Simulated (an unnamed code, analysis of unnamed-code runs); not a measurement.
# Does Pb_Sr go to the (001) surface of SrClF?

How does the energy of Pb_Sr change with depth under the (001) face of SrClF? Model: a cell of 48 host atoms with 1 Sr taken out and 1 Pb put in, a symmetric slab with vacuum.

Main program and level: unnamed code; plane-wave PAW DFT, PBEsol; a slab with vacuum, neutral defects.

## (1) Starting point

The cell holds 48 atoms: 15 Sr, 16 Cl, 16 F and 1 Pb. Cell: a = 8.259 Å, b = 8.259 Å, c = 25.000 Å, α = 90.0°, β = 90.0°, γ = 90.0°. It derives from SrClF (space group P4/nmm), repeated 2×2×1. Vacuum lies along c. Nearest the centre at fractional (0.751, 0.500, 0.691): Pb28 at 0.00 Å, F35 at 2.47 Å, F47 at 2.47 Å, F36 at 2.47 Å, F12 at 2.48 Å, Cl32 at 3.12 Å, Cl8 at 3.12 Å, Cl20 at 3.13 Å.

Structure file:

```xyz
48
Lattice="8.2593 0.0000 0.0000 0.0000 8.2593 0.0000 0.0000 0.0000 25.0000" Properties=species:S:1:pos:R:3
Sr    4.1276    2.0625    7.7266
Sr    2.0676    4.1302   10.4506
Sr    4.1345    2.0644   14.5418
Sr    2.0705    4.1292   17.2661
Cl    2.0651    4.1324    6.6115
Cl    4.1345    2.0629   11.5086
Cl    2.0705    4.1283   13.4837
Cl    4.1351    2.0678   18.3838
F     2.0667    2.0652    9.0899
F     4.1314    4.1292    9.0895
F     2.0706    2.0647   15.9051
F     4.1358    4.1301   15.9044
Sr    4.1340    6.1953    7.7265
Sr    2.0655    8.2591   10.4535
Sr    4.1358    6.1924   14.5407
Sr    2.0698    8.2599   17.2668
Cl    2.0689    8.2640    6.6084
Cl    4.1319    6.1959   11.5081
Cl    2.0692    8.2601   13.4854
Cl    4.1429    6.1992   18.3852
F     2.0676    6.1961    9.0889
F     4.1316    8.2598    9.0889
F     2.0729    6.1947   15.9038
F     4.1364    8.2588   15.9045
Sr    8.2585    2.0643    7.7261
Sr    6.1958    4.1291   10.4508
Sr    8.2628    2.0644   14.5420
Pb    6.2018    4.1280   17.2676
Cl    6.1978    4.1312    6.6106
Cl    8.2602    2.0637   11.5094
Cl    6.1981    4.1307   13.4843
Cl    8.2640    2.0666   18.3825
F     6.1969    2.0640    9.0875
F     8.2610    4.1303    9.0902
F     6.1995    2.0651   15.9039
F     8.2665    4.1299   15.9039
Sr    8.2626    6.1944    7.7271
Sr    6.1954    8.2594   10.4536
Sr    8.2657    6.1947   14.5411
Sr    6.1980    8.2555   17.2669
Cl    6.1951    8.2583    6.6069
Cl    8.2632    6.1953   11.5081
Cl    6.1992    8.2568   13.4862
Cl    8.2719    6.1959   18.3834
F     6.1963    6.1956    9.0902
F     8.2617    8.2600    9.0876
F     6.2021    6.1930   15.9052
F     8.2650    8.2589   15.9047
```

The cell's shortest repeat is 8.3 Å.

## (2) The clean slab

The slab is cut stoichiometric, symmetric and without a dipole, at the in-plane lattice of the database's bulk structure, and all its atoms relax. Miller indices refer to pymatgen's conventional standard cell, whose axes can be ordered otherwise than in the space-group symbol.

slab/input.yaml

```yaml
crystal:
  lattice:
    - [4.129627, 0.0, 0.0]
    - [0.0, 4.129627, 0.0]
    - [0.0, 0.0, 25.0]
  atoms:
    - { symbol: Sr, position: [1.0, 0.5, 0.3045149] }
    - { symbol: Sr, position: [0.5, 1.0, 0.4164207] }
    - { symbol: Sr, position: [1.0, 0.5, 0.5835793] }
    - { symbol: Sr, position: [0.5, 1.0, 0.6954851] }
    - { symbol: Cl, position: [0.5, 1.0, 0.2613729] }
    - { symbol: Cl, position: [1.0, 0.5, 0.4595626] }
    - { symbol: Cl, position: [0.5, 1.0, 0.5404374] }
    - { symbol: Cl, position: [1.0, 0.5, 0.7386271] }
    - { symbol: F, position: [0.5, 0.5, 0.3604678] }
    - { symbol: F, position: [1.0, 1.0, 0.3604678] }
    - { symbol: F, position: [0.5, 0.5, 0.6395322] }
    - { symbol: F, position: [1.0, 1.0, 0.6395322] }
basis:
  ecutwfc: 420
  xc_grid: 2
hamiltonian:
  xc: pbesol
kpoints:
  mp_grid: { grid: [4, 4, 1] }
scf:
  occupations: { method: fermi_dirac, width: 0.01 }
  max_iter: 100
relax:
  f_tol: 0.01
  max_steps: 100
  random_displacement: { amplitude: 0.03, seed: 629 }
output:
  forces: true
  eigenvalues: true
```

On the command line:

```
$ dft run input.yaml --threads 4 --pin off --max-ram 18841MiB --backend cpu --events-out ev --progress --plain --runs-dir out
```

Numbers of over 12 decimals in the logs are rounded to 6 here.

Log:

```text
[... repeated set-up lines and file paths are left out, and long positions are rounded to six places ...]
The last accepted step is kept in <dir> (removed where the run ends without a failure and the disk answers)
Engine: dft, aarch64-unknown-linux-gnu
Pseudopotentials: kind: paw
Pseudopotential: Sr, paw, valence charge 10, recommended cutoff 420 eV (normal), Sr.paw
Pseudopotential: Cl, paw, valence charge 7, recommended cutoff 420 eV (normal), Cl.paw
Pseudopotential: F, paw, valence charge 7, recommended cutoff 420 eV (normal), F.paw
Functional definition: PBEsol
  exchange = pbesol_x
  correlation = pbesol_c
Crystal: 12 atoms, lattice volume = 426.345 Å³
Basis set: ecut = 420 eV, 8291 PW (Γ), exchange–correlation on 60×60×360 points (8 copies of the dense FFT grid, shifted against one another)
Bands: 60, of which v1, the nominal top of the filled ones, is band 48 counted from 1 (47 counted from 0)
Symmetry: 1 space group operations
k-points: 10 of 16 (time reversal used)
Non-local potential: Sr, projectors of the file, l = 0: 3, l = 1: 2, l = 2: 2
Non-local potential: Cl, projectors of the file, l = 0: 2, l = 1: 2, l = 2: 2
Non-local potential: F, projectors of the file, l = 0: 2, l = 1: 2, l = 2: 1
PAW form: soft (Blöchl's): semilocal exchange-correlation on the pseudo side does not see the compensation charge
PAW frozen core: Sr, regenerated for the run's functional, and the local potential with it (the file was generated under x = pbe(κ = 0.804, μ = 0.219515), c = pbe(β = 0.066725))
PAW frozen core: Cl, regenerated for the run's functional, and the local potential with it (the file was generated under x = pbe(κ = 0.804, μ = 0.219515), c = pbe(β = 0.066725))
PAW frozen core: F, regenerated for the run's functional, and the local potential with it (the file was generated under x = pbe(κ = 0.804, μ = 0.219515), c = pbe(β = 0.066725))
PAW one-centre angular grid: Sr, 110 points (default); XC on 64 Gauss nodes
PAW one-centre angular grid: Cl, 110 points (default); XC on 64 Gauss nodes
PAW one-centre angular grid: F, 110 points (default); XC on 64 Gauss nodes
Initial density: superposition of atomic densities (neutral atoms: chi_scale 0, normalization atom), corrected by the library's trained network
Initial wavefunctions: pseudopotential atomic-orbital guess
Functional: x = pbesol(κ = 0.804, μ = 0.123457), c = pbesol(β = 0.046)
SCF iter   1: F=—  HF=-21441.544293 eV  |F-HF|=—  |Δ(HF+E_count)|=         —  Δρ=6.78e-3  dr2=1.46e-1  ethr=1.77e-3  ⟨swp⟩=15.1  Hψ=4139  notcnv=0  defer=8
preconditioner: auto → Resta (q_TF=auto, 2.128 Å⁻¹)  ε∞=2.2  [insulator: Δε(μ)=5.582 eV  Ē_g=15.186 eV  σ=0.010 eV  W_gap=1.00  n_scr=60 (ndim 8)  ℏωp=16.9 eV  f_vac=0.423  D(μ)=0.00/eV (n_scr^D=0)  ε∞_Penn≈2.2  vacuum switching on, ρ_ref=1.7e-2 e/Å³]
[...]
relax step   5: F+E_penalty+E_count = -21441.56121960 eV  Δ(F+E_penalty+E_count) = -1.104e-4 eV  max|allowed force component| = 2.407e-3 eV/Å  Δτ_max = 0.0078 Å  (5 SCF iters, accepted)
SCF converged after 5 iterations
Free energy (F): -21441.561220 eV
Harris-Foulkes:  -21441.561220 eV  (|F-HF|=3.16e-8)
Internal energy: -21441.561220 eV  (E = F + TS)
E sigma→0 (E₀):  -21441.561220 eV
Fermi energy:    2.026034 eV
--- Per-component energies (eV) ---
  E_band       = -1013.085015
  E_kinetic    = 2452.151326
  E_local      = -51795.047578  (includes V_loc(G=0)·N_el)
  E_nonlocal   = 1224.166267
  E_hartree    = 24534.165866
  E_xc         = -1429.572378
  E_vxc        = -1543.159641  (∫ρ·V_xc dr)
  E_paw        = -13920.044402  (= ΣΔE_a)
  E_vpaw       = -419.548144  (= ΣTr[D̂ρ^β])
  E_aug_tail   = 0.008547  (compensation charges beyond the density's cutoff)
  E_ewald      = 17491.590243
  E_core_change = 1.020889  (= ΣΔE_core)
  E_smearing   = -0.000000  (= −TS)
  E_closure    = -0.000000  (closes the sum)
  Σ components = -21441.561220   (vs F -21441.561220, Δ=0.00e0)
--- Forces (eV/Å), atoms counted from 1 ---
  atom   1  Sr     0.00012464    -0.00077502    -0.00205574
  atom   2  Sr    -0.00013681    -0.00061468    -0.00167247
  atom   3  Sr    -0.00022208     0.00015443     0.00134676
  atom   4  Sr    -0.00045060     0.00035889     0.00240640
  atom   5  Cl     0.00084730     0.00103866     0.00081351
  atom   6  Cl    -0.00036364    -0.00027043     0.00049308
  atom   7  Cl     0.00045243     0.00025302    -0.00062640
  atom   8  Cl    -0.00041121    -0.00037379    -0.00071035
  atom   9  F      0.00042736     0.00036698     0.00093419
  atom  10  F      0.00022784     0.00051377     0.00097041
  atom  11  F     -0.00030143    -0.00018576    -0.00087920
  atom  12  F     -0.00019940    -0.00047082    -0.00102209
  max |Σ_I F_I| component: 5.59e-6 eV/Å
--- Band table (eV; the first three rows and the last of 10) ---
  k-point 0: bands = ["-32.8345", "-32.8344", "-32.6403", "-32.6385", [... 52 left out ...] "6.7689", "6.8871", "7.0030", "7.0222"]
  k-point 1: bands = ["-32.8254", "-32.8254", "-32.6339", "-32.6327", [... 52 left out ...] "7.0626", "7.0748", "7.0847", "7.2027"]
  [... further k-points left out ...]
--- Relaxed structure (5 steps of the walk, 5 accepted, 0 SCFs on fresh bases) ---
  F+E_penalty+E_count = -21441.56121960 eV   max|allowed force component| = 2.407e-3 eV/Å
  atoms:
    - { symbol: Sr, position: [1.000556, 0.499935, 0.308907] }
    - { symbol: Sr, position: [0.500658, 0.999971, 0.418024] }
    - { symbol: Sr, position: [1.001373, 0.500172, 0.581716] }
    - { symbol: Sr, position: [0.501462, 1.000182, 0.690828] }
    - { symbol: Cl, position: [0.500382, 0.999687, 0.264067] }
    - { symbol: Cl, position: [1.000866, 0.500035, 0.460378] }
    - { symbol: Cl, position: [0.501140, 1.000097, 0.539363] }
    - { symbol: Cl, position: [1.001538, 0.500283, 0.735666] }
    - { symbol: F, position: [0.500593, 0.499891, 0.363434] }
    - { symbol: F, position: [1.000574, 0.999910, 0.363434] }
    - { symbol: F, position: [0.501436, 0.500192, 0.636302] }
    - { symbol: F, position: [1.001409, 1.000220, 0.636304] }
```

Wall time 26 s (4 threads of Arm Neoverse V2, shared host); peak memory 0.9 GiB; 100 s of CPU time.

Relaxation path:

| step | energy less that of the first step (eV) | largest force component (eV/Å) |
| --- | --- | --- |
| 1 | 0.0000 | 0.4417 |
| 2 | -0.0283 | 0.3768 |
| 3 | -0.0569 | 0.0167 |
| 4 | -0.0569 | 0.0167 |
| 5 | -0.0570 | 0.0024 |

The atoms that moved most (Å, from the sites as typed, ahead of the random displacement, the mean shift of all atoms taken out):

| atom | dx | dy | dz | length |
| --- | --- | --- | --- | --- |
| Sr4 | 0.002 | 0.001 | -0.113 | 0.113 |
| Sr1 | -0.002 | 0.000 | 0.113 | 0.113 |
| F11 | 0.002 | 0.001 | -0.077 | 0.077 |
| F9 | -0.002 | -0.001 | 0.077 | 0.077 |
| F10 | -0.002 | -0.001 | 0.077 | 0.077 |
| F12 | 0.002 | 0.001 | -0.077 | 0.077 |
| Cl8 | 0.002 | 0.001 | -0.071 | 0.071 |
| Cl5 | -0.003 | -0.001 | 0.071 | 0.071 |

With the common shift taken out, atoms move by up to 0.11 Å from the bulk-cut sites, and by up to 0.11 Å along the normal.

On a dense mesh the slab's energy differs by under 1 meV an atom, so the sampling is kept; the layers are compared at one sampling, where most of this error should cancel, which was not tested.

## (3) Does the supercell reconstruct?

The clean supercell is relaxed from displaced atoms, since a reconstruction that only the larger cell allows would otherwise be counted to the defect.

pristine.relax/input.yaml

```yaml
crystal:
  lattice:
    - [8.259254, 0.0, 0.0]
    - [0.0, 8.259254, 0.0]
    - [0.0, 0.0, 25.0]
  atoms:
    - { symbol: Sr, position: [0.50027777, 0.24996737, 0.30890652] }
    - { symbol: Sr, position: [0.25032885, 0.4999854, 0.41802392] }
    - { symbol: Sr, position: [0.50068648, 0.2500861, 0.58171557] }
    - { symbol: Sr, position: [0.25073088, 0.50009116, 0.69082762] }
[... 38 atom lines left out ...]
    - { symbol: Cl, position: [0.75056984, 1.00004832, 0.5393625] }
    - { symbol: Cl, position: [1.00076879, 0.75014144, 0.73566634] }
    - { symbol: F, position: [0.75029673, 0.74994545, 0.36343398] }
    - { symbol: F, position: [1.00028713, 0.9999551, 0.36343362] }
    - { symbol: F, position: [0.75071811, 0.75009582, 0.63630227] }
    - { symbol: F, position: [1.00070451, 1.00011014, 0.63630371] }
basis:
  ecutwfc: 420
  xc_grid: 2
hamiltonian:
  xc: pbesol
kpoints:
  mp_grid: { grid: [2, 2, 1] }
scf:
  occupations: { method: fermi_dirac, width: 0.01 }
  max_iter: 80
output:
  forces: true
relax:
  f_tol: 0.015
  max_steps: 80
  random_displacement: { amplitude: 0.05, seed: 638 }
```

Log:

```text
[...]
Crystal: 48 atoms, lattice volume = 1705.382 Å³
Basis set: ecut = 420 eV, 33323 PW (Γ), exchange–correlation on 120×120×360 points (8 copies of the dense FFT grid, shifted against one another)
Bands: 240, of which v1, the nominal top of the filled ones, is band 192 counted from 1 (191 counted from 0)
Symmetry: 1 space group operations
k-points: 4
[...]
SCF iter   1: F=—  HF=-85766.124961 eV  |F-HF|=—  |Δ(HF+E_count)|=         —  Δρ=6.98e-3  dr2=6.25e-1  ethr=1.77e-3  ⟨swp⟩=12.8  Hψ=6491  notcnv=0  defer=60
[...]
SCF iter   6: F=-85765.958338 eV  HF=-85765.958337 eV  |F-HF|=5.26e-7  |Δ(HF+E_count)|=   1.38e-5  Δρ=1.22e-5  dr2=1.75e-6  ethr=1.46e-9  ⟨swp⟩=5.0  Hψ=3657  notcnv=0
SCF 1 converged in 6 iterations: F = -85765.958338 eV  dr2 = 1.75e-6
[...]
- { symbol: Cl, position: [0.500015, 0.750653, 0.460587] }
    - { symbol: Cl, position: [0.250271, 1.000576, 0.539680] }
    - { symbol: Cl, position: [0.501343, 0.751042, 0.735672] }
    - { symbol: F, position: [0.250068, 0.750671, 0.363821] }
    - { symbol: F, position: [0.499970, 1.000533, 0.363822] }
    - { symbol: F, position: [0.250709, 0.750498, 0.636415] }
    - { symbol: F, position: [0.500558, 1.000418, 0.636447] }
[...]
- { symbol: Sr, position: [1.000137, 0.750460, 0.309348] }
    - { symbol: Sr, position: [0.749856, 1.000491, 0.418410] }
    - { symbol: Sr, position: [1.000521, 0.750503, 0.581910] }
    - { symbol: Sr, position: [0.750167, 1.000022, 0.690939] }
    - { symbol: Cl, position: [0.749814, 1.000360, 0.264541] }
    - { symbol: Cl, position: [1.000207, 0.750576, 0.460589] }
    - { symbol: Cl, position: [0.750316, 1.000177, 0.539712] }
    - { symbol: Cl, position: [1.001268, 0.750642, 0.735600] }
    - { symbol: F, position: [0.749964, 0.750617, 0.363871] }
    - { symbol: F, position: [1.000029, 1.000560, 0.363770] }
    - { symbol: F, position: [0.750663, 0.750301, 0.636471] }
    - { symbol: F, position: [1.000426, 1.000424, 0.636453] }
[key lines of the parts left out:]
SCF converged after 5 iterations
Free energy (F): -85766.244225 eV
Fermi energy:    2.027930 eV
```

The job ended after 82 s (4 threads; peak memory 6.5 GiB).

Atoms end at most 0.01 Å from the small cell's positions, so the small cell's structure is at least a local minimum.

[end of part 1 of 2]

[Logs are printed without paths, hosts, clocks, repeated set-up lines and the standing remarks that a program may print on its own settings, such as how far it seeks lower states.]

[Hosts, paths, dates, database ids (printed as entryN), source tags and the programs' standing remarks are cut or masked in the printed files.]

[Maps of the electrostatic potential energy from the unnamed code leave out the sawtooth potential of an applied field or a dipole correction, so their vacuum need not be flat.]
